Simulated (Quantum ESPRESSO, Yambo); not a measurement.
# Excitons of CuCl (Nantokite) on ever denser meshes, part 3 of 3

Aim: follow the lowest exciton of CuCl (Nantokite) as the mesh is refined.

Quantum ESPRESSO 7.5 and Yambo 5.3.0; PBE and many-body steps on it, plane waves. Known limits of the many-body steps: not at the basis limit; d shell near the gap, gap tends to lie low; coarse k mesh; bindings not settled in the k mesh.

So far. Step 9 (Finite momentum (q 3)): The lowest state lies at 1.361 eV.

The database entry behind the starting cell differs from later determinations by our own check (0.1 to 0.3 % short, probably kX units), so it need not match the best structure at ambient conditions.

In doubt: a PseudoDojo file used here is known to give poor structures and forces, which bears on pressures, cells, forces and phonons.

## 11. Window without empty bands

Level of this step: Bethe-Salpeter equation on PBE with a scissors shift, plane waves, norm-conserving pseudopotentials (Yambo).

The input, bse9.in:

```
optics
bss
bse
em1s
dipoles
rim_cut
RandQpts= 1000000
RandGvec= 1 RL
Chimod= "HARTREE"
BSKmod= "SEX"
BSEmod= "resonant"
BSSmod= "d"
BSENGexx= 30 Ry
BSENGBlk= 6 Ry
% BSEQptR
 1 | 1 |
%
% BSEBands
 12 | 13 |
%
% BEnRange
 0 | 4 | eV
%
% BDmRange
 0.1 | 0.1 | eV
%
BEnSteps= 81
% BLongDir
 1 | 0 | 0 |
%
% BndsRnXs
 1 | 89 |
%
NGsBlkXs= 6 Ry
% LongDrXs
 1 | 1 | 1 |
%
% KfnQP_E
 0.706 | 1.0 | 1.0 |
%
WRbsWF
```

Command:

```bash
> OMP_NUM_THREADS=1 mpirun -n 4 yambo -F bse9.in -J bse9,bse3_W -C bse9 > bse9.log
```

Output:

```text
 Yambo, version 5.3.0

 [02] CORE Variables Setup
 =========================

  [... cell, symmetries and grids as in the set-up ...]

  [02.05] Energies & Occupations
  ==============================

  [X] === General ===
  [X] Electronic Temperature                        :  0.000000  0.000000 [eV K]
  [X] Bosonic    Temperature                        :  0.000000  0.000000 [eV K]
  [X] Finite Temperature mode                       : no
  [X] El. density                                   :  0.65838E+24 [cm-3]
  [X] Fermi Level                                   :  7.622151 [eV]

  [X] === Gaps and Widths ===
  [X] Conduction Band Min                           :  0.533284 [eV]
  [X] Valence Band Max                              :  0.000000 [eV]
  [X] Filled Bands                                  :  13
  [X] Empty Bands                                   :   14  177
  [X] Direct Gap                                    :  0.533284 [eV]
  [X] Direct Gap localized at k                     :  1
  [X] Indirect Gap                                  :  0.533284 [eV]
  [X] Indirect Gap between kpts                     :  1  1
  [X] Last valence band width                       :  1.105528 [eV]
  [X] 1st conduction band width                     :  4.166301 [eV]

 [03] Transferred momenta grid and indexing
 ==========================================

 IBZ Q-points                                      :  16
 BZ  Q-points                                      :  216

 K/Q-points units:
 rlu = crystal or reduced units; cc = cartesian coordinates; iku = interal k-units

 Q [ 1]         [rlu]:  0.000000  0.000000  0.000000
 Q [ 2]         [rlu]: -0.24530E-16 -0.24530E-16  0.16667
 Q [ 3]         [rlu]: -0.49061E-16 -0.49061E-16  0.33333
[...]
[K+QP] Filled Bands                               :  13
  [K+QP] Empty Bands                                :   14  177
  [K+QP] Direct Gap                                 :  0.533284 [eV]
  [K+QP] Direct Gap localized at k                  :  1
  [K+QP] Indirect Gap                               :  0.533284 [eV]
  [K+QP] Indirect Gap between kpts                  :  1  1
  [K+QP] Last valence band width                    :  1.105528 [eV]
  [K+QP] 1st conduction band width                  :  4.166301 [eV]

  [coarse-grid] Minimum Bare Gap        [ev]:  0.533284
  [coarse-grid] Minimum Gap Correction  [ev]:  0.000000

  Eqp @ K [ 1]
  -111.0886  -68.5267  -68.5267  -68.5267  -17.0633   -4.9599   -4.9599   -4.9599
   -1.49559     -1.49559    -0.178493E-8 -0.177651E-8   0.00000     0.533284      6.64119      6.64119
    6.64119  11.41728  11.41728  12.73378  14.57570  14.57570  14.57570  17.25328
[...]
Eqp @ K [ 2]
[...]
Eqp @ K [ 3]
[...]
Eqp @ K [ 8]
[...]
Eqp @ K [ 9]
[...]
[... 13 further rows ...]
    8.28403  11.21699  13.15731  13.59558  13.73518  16.50674  18.64806  20.18637
   20.99649  22.45066  22.99624  24.02554  24.93613  28.00127  28.24739  29.19832

 [06] Dipoles
 ============

  [06.01] Setup: observables and procedures
  =========================================

  [WARNING] [r,Vnl^pseudo] included in position and velocity dipoles.

  [WARNING] In case H contains other non local terms, these are neglected

 [07] Static Dielectric Matrix
 =============================

 [RD./bse3_W//ndb.em1s]----------------------------------------------------------
  Brillouin Zone Q/K grids (IBZ/BZ)                :   16  216   16  216
  RL vectors                                       :   4477 [WF]
  Coulomb cutoff potential                         : none
  Electronic Temperature                           :  0.000000 [K]
  Bosonic    Temperature                           :  0.000000 [K]

[ERROR] STOP signal received while in[08.01.01] Transition pre-analysis @q1
[ERROR] The whole BSE has zero dimension !
```

The run stopped with an error.

The program's words: [ERROR] STOP signal received while in[08.01.01] Transition pre-analysis @q1 [ERROR] The whole BSE has zero dimension !

The fault put into this input: window without empty bands.

## 12. Empty states on the mesh, 8×8×8 mesh, 54 bands

This step: Quantum ESPRESSO 7.5; DFT, PBE, plane waves, norm-conserving pseudopotentials.

The input, pw.in:

```
&control
  calculation = 'nscf'
  prefix = 'x'
  outdir = 'o'
  pseudo_dir = 'pseudo'
/
&system
  ibrav = 0
  nat = 2
  ntyp = 2
  ecutwfc = 84.0
  nbnd = 54
  force_symmorphic = .true.
/
&electrons
  conv_thr = 1e-9
  electron_maxstep = 80
  diago_full_acc = .true.
  diago_thr_init = 5e-6
/
ATOMIC_SPECIES
  Cu 63.546 Cu.upf
  Cl 35.45 Cl.upf
CELL_PARAMETERS angstrom
  -0.0000000000 2.7028500000 2.7028500000
  2.7028500000 -0.0000000000 2.7028500000
  2.7028500000 2.7028500000 -0.0000000000
ATOMIC_POSITIONS crystal
  Cu 0.0000000000 0.0000000000 0.0000000000
  Cl 0.2500000000 0.2500000000 0.2500000000
K_POINTS automatic
  8 8 8 0 0 0
```

Command:

```bash
> OMP_NUM_THREADS=1 mpirun -n 4 pw.x -nk 4 -in pw.in > pw.out
```

Output:

```text
[banner, memory and clock lines left out]
Program PWSCF v.7.5 starts

     Atomic positions and unit cell read from directory:
     o/x.save/

     Message from routine setup:
     using ibrav=0 with symmetry is DISCOURAGED, use correct ibrav instead

     G-vector sticks info

     bravais-lattice index     =            0
     lattice parameter (alat)  =       7.2233  a.u.
     unit-cell volume          =     266.4971 (a.u.)^3
     number of atoms/cell      =            2
     number of atomic types    =            2
     number of electrons       =        26.00
[...]
k = 0.0884 0.0884-0.0884 (  3476 PWs)   bands (ev):

[...]
54.7963  54.7963  55.1567  57.0649  57.5535  57.5535

          k = 0.1768 0.1768-0.1768 (  3461 PWs)   bands (ev):

[...]
40.0472  40.0472  40.3168  42.4466  46.2262  46.2262  47.2386  48.2148
    48.2148  49.1533  49.3345  49.3345  49.7371  52.4292  53.1284  53.1284
    54.0397  55.6531  55.6531  57.9659  58.1531  58.1531

          k = 0.2652 0.2652-0.2652 (  3458 PWs)   bands (ev):

     [... further k-points ...]

     highest occupied, lowest unoccupied level (ev):     7.6222    8.1554

     XML data file, pseudopotentials, collected wavefunctions
```

Wall time 12 s (4 MPI ranks); peak memory 0.23 GiB; 48 s of CPU time.

Numbers from this step:

- gap: 0.5333 eV
- k of the valence top: 0, 0, 0
- k of the conduction bottom: 0, 0, 0
- least direct gap: 0.5333 eV
- k points computed: 29
- lowest point of the top converged band, above the valence top: 49.23 eV

On this mesh the gap is 0.533 eV.

## 13. Conversion and set-up

This step: Yambo 5.3.0; conversion and set-up on PBE, plane waves, norm-conserving pseudopotentials.

Command:

```bash
> (cd o/x.save; p2y > p2y.log; mv SAVE ../..); yambo > setup.log
```

Output:

```text
 Yambo, version 5.3.0

 [02] CORE Variables Setup
 =========================

  [02.01] Unit cells
  ==================

  Cell kind             :  FCC
  Atoms in the cell     :  Cu  Cl
  number of Cu atoms    :  1
  number of Cl atoms    :  1

  List of atomic masses
  Mass of Cu    :  63.54600
  Mass of Cl    :  35.45000

  List of atomic coordinates    : [cc]
  Cu1       :  0.000000  0.000000  0.000000  order 1
  Cl1       :  2.553823  2.553823  2.553823  order 2

  Alat factors          :  5.107646  5.107646  5.107646 [a.u.]
  Direct lattice volume :  266.4971 [a.u.]
[...]
Q [ 1]         [rlu]:  0.000000  0.000000  0.000000
 Q [ 2]         [rlu]: -0.45200E-17 -0.45200E-17  0.12500
 Q [ 3]         [rlu]: -0.90400E-17 -0.90400E-17  0.25000
[...]
Q [ 8]         [rlu]: -0.31603E-16  0.12500      0.37500
 Q [ 9]         [rlu]: -0.30034E-16  0.12500      0.50000
 Q [10]         [rlu]:  0.63205E-16  0.12500     -0.37500
     [... 17 further rows ...]
 Q [28]         [rlu]:  0.125000 -0.500000 -0.375000
 Q [29]         [rlu]:  0.250000 -0.500000 -0.250000

  [03.01] X indexes
  =================

   [03.01.01] Sigma indexes
   ========================

 [06] Game Over & Game summary
```

## 14. k mesh (8×8×8)

This step: Bethe-Salpeter equation on PBE with a scissors shift, plane waves, norm-conserving pseudopotentials.

The input, bse11.in:

```
optics
bss
bse
em1s
dipoles
rim_cut
RandQpts= 1000000
RandGvec= 1 RL
Chimod= "HARTREE"
BSKmod= "SEX"
BSEmod= "resonant"
BSSmod= "h"
BSENGexx= 30 Ry
BSENGBlk= 4 Ry
% BSEQptR
 1 | 1 |
%
% BSEBands
 9 | 16 |
%
% BEnRange
 0 | 4 | eV
%
% BDmRange
 0.1 | 0.1 | eV
%
BEnSteps= 81
% BLongDir
 1 | 0 | 0 |
%
% BndsRnXs
 1 | 54 |
%
NGsBlkXs= 4 Ry
% LongDrXs
 1 | 1 | 1 |
%
% KfnQP_E
 0.706 | 1.0 | 1.0 |
%
BSHayTrs= -0.02
```

Command:

```bash
> OMP_NUM_THREADS=1 mpirun -n 4 yambo -F bse11.in -J bse11 -C bse11 > bse11.log
```

Output:

```text
 Yambo, version 5.3.0

 [02] CORE Variables Setup
 =========================

  [... cell, symmetries and grids as in the set-up ...]

  [02.05] Energies & Occupations
  ==============================

  [X] === General ===
  [X] Electronic Temperature                        :  0.000000  0.000000 [eV K]
  [X] Bosonic    Temperature                        :  0.000000  0.000000 [eV K]
  [X] Finite Temperature mode                       : no
  [X] El. density                                   :  0.65838E+24 [cm-3]
[...]
[08.01.06] BSE solver(s) @q1
   ============================

   [08.01.07] Haydock Solver in the optics basis @q1 using the hermitian scheme
   ============================================================================

   Accuracy (requested)      : -0.020000 [o/o]

   [WARNING] [EPS_extend] Possible inaccuracy in the EPS prolungation

   [WARNING] [EPS_extend] Possible inaccuracy in the EPS prolungation

   [WARNING] [EPS_extend] Possible inaccuracy in the EPS prolungation

   [WARNING] [EPS_extend] Possible inaccuracy in the EPS prolungation

   [WARNING] [EPS_extend] Possible inaccuracy in the EPS prolungation
   Iterations                :   52

 [11] Game Over & Game summary
```

This step gave:

```yaml
transitions_in_the_window: 7680
direct_gap_of_the_transition_levels: 1.239 eV
```

Field along x; broadening 0.1 eV; transition window only. Limits: finite bands, cutoff and mesh; d shell near the gap, gap tends to lie low; exciton not shown settled in the k mesh. ε₂ against photon energy; read off at these points:

| photon energy (eV) | BSE | no electron-hole interaction |
| --- | --- | --- |
| 0.00 | 0.0698 | 0.0388 |
| 0.10 | 0.0811 | 0.0432 |
| 0.20 | 0.0964 | 0.0487 |
| 0.30 | 0.118 | 0.0557 |
| 0.45 | 0.171 | 0.0706 |
| 0.55 | 0.235 | 0.0854 |
| 0.65 | 0.354 | 0.107 |
| 0.75 | 0.612 | 0.142 |
| 0.85 | 1.32 | 0.201 |
| 0.95 | 3.25 | 0.320 |
| 1.00 | 3.78 | 0.430 |
| 1.10 | 1.84 | 0.923 |
| 1.20 | 0.896 | 2.27 |
| 1.30 | 0.669 | 1.94 |
| 1.40 | 0.786 | 0.817 |
| 1.50 | 1.47 | 0.471 |
| 1.60 | 2.78 | 0.390 |
| 1.75 | 1.22 | 0.549 |
| 1.85 | 0.773 | 1.06 |
| 1.95 | 0.754 | 2.38 |
| 2.05 | 1.03 | 1.74 |
| 2.15 | 1.02 | 0.919 |
| 2.25 | 0.712 | 0.975 |
| 2.40 | 1.17 | 0.751 |
| 2.50 | 1.57 | 0.482 |
| 2.60 | 0.930 | 0.486 |
| 2.70 | 0.890 | 0.807 |
| 2.80 | 0.974 | 0.919 |
| 2.90 | 1.40 | 0.589 |
| 3.00 | 1.70 | 0.664 |
| 3.05 | 1.59 | 0.838 |
| 3.15 | 1.30 | 1.34 |
| 3.25 | 1.04 | 1.27 |
| 3.35 | 1.21 | 1.28 |
| 3.45 | 2.41 | 1.02 |
| 3.50 | 3.21 | 0.785 |
| 3.55 | 2.99 | 0.679 |
| 3.70 | 1.34 | 0.960 |
| 3.80 | 1.19 | 1.11 |
| 3.90 | 1.70 | 1.65 |
| 3.95 | 1.86 | 1.57 |
| 4.00 | 1.63 | 1.27 |

The window of bands is narrower than in the first exciton run, so this row is not like for like with it.

The program warns that the window of bands cuts a degenerate level, which breaks the symmetry of states and spectrum.

## 15. Empty states on the mesh, 10×10×10 mesh, 54 bands

This step: Quantum ESPRESSO 7.5; DFT, PBE, plane waves, norm-conserving pseudopotentials.

pw.in, as its differences from that of step 12:

```diff
@@ -31,2 +31,2 @@
 K_POINTS automatic
-  8 8 8 0 0 0
+  10 10 10 0 0 0
```

Command:

```bash
> OMP_NUM_THREADS=1 mpirun -n 4 pw.x -nk 4 -in pw.in > pw.out
```

Output:

```text
[banner, memory and clock lines left out]
Program PWSCF v.7.5 starts

     Atomic positions and unit cell read from directory:
     o/x.save/

     Message from routine setup:
     using ibrav=0 with symmetry is DISCOURAGED, use correct ibrav instead

     G-vector sticks info

     bravais-lattice index     =            0
     lattice parameter (alat)  =       7.2233  a.u.
     unit-cell volume          =     266.4971 (a.u.)^3
     number of atoms/cell      =            2
     number of atomic types    =            2
     number of electrons       =        26.00
[...]
k = 0.0707 0.0707-0.0707 (  3479 PWs)   bands (ev):

[...]
54.9098  54.9098  55.3678  56.7348  57.3690  57.3690

          k = 0.1414 0.1414-0.1414 (  3488 PWs)   bands (ev):

[...]
40.0680  40.5833  40.5833  43.9367  46.1374  46.1374  47.2230  48.6475
    48.6475  49.9377  49.9377  49.9605  50.8081  53.1565  53.2368  53.2368
    54.3241  55.1370  55.1370  57.8430  57.9596  57.9596

          k = 0.2121 0.2121-0.2121 (  3458 PWs)   bands (ev):

     [... further k-points ...]

     highest occupied, lowest unoccupied level (ev):     7.6222    8.1554

     XML data file, pseudopotentials, collected wavefunctions
```

Run time: 18 s. Hardware: 4 MPI ranks; peak memory 0.24 GiB; 71 s of CPU time.

Numbers from this step:

* gap: 0.5333 eV
* k of the valence top: 0, 0, 0
* k of the conduction bottom: 0, 0, 0
* least direct gap: 0.5333 eV
* k points computed: 47
* lowest point of the top converged band, above the valence top: 49.23 eV

On this mesh the gap is 0.533 eV.

## 16. Conversion and set-up

This step: Yambo 5.3.0; conversion and set-up on PBE, plane waves, norm-conserving pseudopotentials.

Command:

```bash
> (cd o/x.save; p2y > p2y.log; mv SAVE ../..); yambo > setup.log
```

Output:

```text
 Yambo, version 5.3.0

 [02] CORE Variables Setup
 =========================

  [02.01] Unit cells
  ==================

  Cell kind             :  FCC
  Atoms in the cell     :  Cu  Cl
  number of Cu atoms    :  1
  number of Cl atoms    :  1

  List of atomic masses
  Mass of Cu    :  63.54600
  Mass of Cl    :  35.45000

  List of atomic coordinates    : [cc]
  Cu1       :  0.000000  0.000000  0.000000  order 1
  Cl1       :  2.553823  2.553823  2.553823  order 2

  Alat factors          :  5.107646  5.107646  5.107646 [a.u.]
  Direct lattice volume :  266.4971 [a.u.]
[...]
Q [ 1]         [rlu]:  0.000000  0.000000  0.000000
 Q [ 2]         [rlu]: -0.40548E-17  0.28841E-17  0.10000
 Q [ 3]         [rlu]: -0.20210E-17 -0.20210E-17  0.20000
[...]
Q [ 8]         [rlu]: -0.10105E-17  0.10000      0.20000
 Q [ 9]         [rlu]: -0.20210E-17  0.10000      0.30000
 Q [10]         [rlu]: -0.21811E-17  0.10000      0.40000
     [... 35 further rows ...]
 Q [46]         [rlu]:  0.200000  0.400000 -0.300000
 Q [47]         [rlu]:  0.200000 -0.500000 -0.300000

  [03.01] X indexes
  =================

   [03.01.01] Sigma indexes
   ========================

 [06] Game Over & Game summary
```

## 17. k mesh (10×10×10)

This step: Bethe-Salpeter equation on PBE with a scissors shift, plane waves, norm-conserving pseudopotentials.

bse13.in, as its differences from bse11.in of step 14:

```diff
@@ -18,3 +18,3 @@
 % BSEBands
- 9 | 16 |
+ 11 | 16 |
 %
```

Command:

```bash
> OMP_NUM_THREADS=1 mpirun -n 4 yambo -F bse13.in -J bse13 -C bse13 > bse13.log
```

Output:

```text
 Yambo, version 5.3.0

 [02] CORE Variables Setup
 =========================

  [... cell, symmetries and grids as in the set-up ...]

  [02.05] Energies & Occupations
  ==============================

  [X] === General ===
  [X] Electronic Temperature                        :  0.000000  0.000000 [eV K]
  [X] Bosonic    Temperature                        :  0.000000  0.000000 [eV K]
  [X] Finite Temperature mode                       : no
  [X] El. density                                   :  0.65838E+24 [cm-3]
[...]
[08.01.07] Haydock Solver in the optics basis @q1 using the hermitian scheme
   ============================================================================

   Accuracy (requested)      : -0.020000 [o/o]

   [WARNING] [EPS_extend] Possible inaccuracy in the EPS prolungation

   [WARNING] [EPS_extend] Possible inaccuracy in the EPS prolungation

   [WARNING] [EPS_extend] Possible inaccuracy in the EPS prolungation

   [WARNING] [EPS_extend] Possible inaccuracy in the EPS prolungation

   [WARNING] [EPS_extend] Possible inaccuracy in the EPS prolungation

   [WARNING] [EPS_extend] Possible inaccuracy in the EPS prolungation
   Iterations                :   65

 [11] Game Over & Game summary
```

Numbers from this step:

```yaml
transitions_in_the_window: 9000
direct_gap_of_the_transition_levels: 1.239 eV
```

The window of bands is narrower than in the first exciton run, so this row is not like for like with it.

The program warns that the window of bands cuts a degenerate level, which breaks the symmetry of states and spectrum.

## 18. The runs together

| run | mesh | transitions | broadening (eV) | direct gap (eV) | lowest state (eV) | binding (eV) | mesh cell's term (eV) | tallest peak (eV) | height |
| --- | --- | --- | --- | --- | --- | --- | --- | --- | --- |
| excitons | 6×6×6 | 5400 | 0.1 | 1.239 | 0.966 | 0.273 | 0.297 | 0.95 | 7.38 |
| triplet (no exchange term) | 6×6×6 | 3240 | 0.1 | 1.239 | 0.956 | 0.283 | 0.297 | - | - |
| beyond Tamm-Dancoff | 6×6×6 | 2160 | 0.1 | 1.239 | 0.966 | 0.273 | 0.297 | 0.95 | 7.16 |
| finite momentum (q 2) | 6×6×6 | 2160 | 0.1 | - | 1.091 | - | - | 3.45 | 1.66 |
| finite momentum (q 3) | 6×6×6 | 2160 | 0.1 | - | 1.361 | - | - | 3.80 | 0.777 |
| RPA with local fields (no direct term) | 6×6×6 | 5400 | 0.1 | 1.239 | - | - | - | 1.25 | 6.03 |
| k mesh (8×8×8) | 8×8×8 | 7680 | 0.1 | 1.239 | - | - | - | 1.00 | 3.78 |
| k mesh (10×10×10) | 10×10×10 | 9000 | 0.1 | 1.239 | - | - | - | 1.45 | 2.67 |

## 19. Results

| Property | Result |
| --- | --- |
| excitons | lowest state 0.966 eV (not settled in the k mesh) |
| triplet (no exchange term) | lowest state 0.956 eV (not settled in the k mesh) |
| beyond Tamm-Dancoff | lowest state 0.966 eV (not settled in the k mesh) |
| finite momentum (q 2) | lowest state 1.091 eV (not settled in the k mesh) |
| finite momentum (q 3) | lowest state 1.361 eV (not settled in the k mesh) |
| RPA with local fields (no direct term) | tallest peak 1.2 eV |
| k mesh (8×8×8) | tallest peak 1.0 eV |
| k mesh (10×10×10) | tallest peak 1.4 eV |

**Reading.** On the 6×6×6 mesh the lowest exciton lies at 0.966 eV, 0.273 eV below the direct gap; one cell of the mesh carries a screened Coulomb term of 0.30 eV, so this binding is not shown settled. Triplet (no exchange term), against «excitons (6×6×6)»: the lowest state moves by −0.010 eV (keys changed: BSEBands, BSENGexx, BEnRange, BEnSteps and the band window). Triplets are dark. Beyond Tamm-Dancoff, against «excitons (6×6×6)»: the lowest state stays within 0.01 eV (keys changed: BSEBands, BSEmod, BEnRange, BEnSteps and the band window). Finite momentum (q 2), against «excitons (6×6×6)»: the lowest state moves by +0.124 eV (keys changed: BSEBands, BSEQptR, BEnRange, BEnSteps and the band window). Finite momentum (q 3), against «excitons (6×6×6)»: the lowest state moves by +0.395 eV (keys changed: BSEBands, BSEQptR, BEnRange, BEnSteps and the band window). RPA with local fields (no direct term), against «excitons (6×6×6)»: the tallest peak goes from 0.95 eV to 1.25 eV (keys changed: BSKmod, BSSmod and BSHayTrs). k mesh (8×8×8), against «excitons (6×6×6)»: the tallest peak goes from 0.95 eV to 1.00 eV (keys changed: BndsRnXs, NGsBlkXs, BSEBands, BSENGBlk, BSSmod, BEnRange, BSHayTrs, BEnSteps, the mesh and the band window). k mesh (10×10×10), against «k mesh (8×8×8)»: the tallest peak goes from 1.00 eV to 1.45 eV (keys changed: BSEBands, the mesh and the band window). A rigid shift treats all transitions alike. In the G0W0 table the openings from the upper filled bands to the empty bands at the same k run from +0.71 to +1.14 eV (median +0.92), where the shift is +0.71 eV, so peaks stand off by such differences. Lines within a few meV of each other can be one level split by numerical noise, or distinct levels. Screening is static and electronic alone, and only transitions inside the band window count. A d shell, filled or nearly so, lies near the gap. One-shot GW converges very slowly in bands there, not always from below, and on a semilocal start the gap tends to come out low; starts rich in exact exchange can overshoot instead.

[Paths, hosts, dates, memory and timing lines, banners, echoed tables and standing remarks are left out of the program output.]

[Logs are printed without paths, hosts, clocks, repeated set-up lines and the standing remarks that a program may print on its own settings, such as how far it seeks lower states.]

[Runs of the session that timed out or met a known fault of the program may be left out.]

[Hosts, paths, dates, database ids (printed as entryN), source tags and the programs' standing remarks are cut or masked in the printed files.]
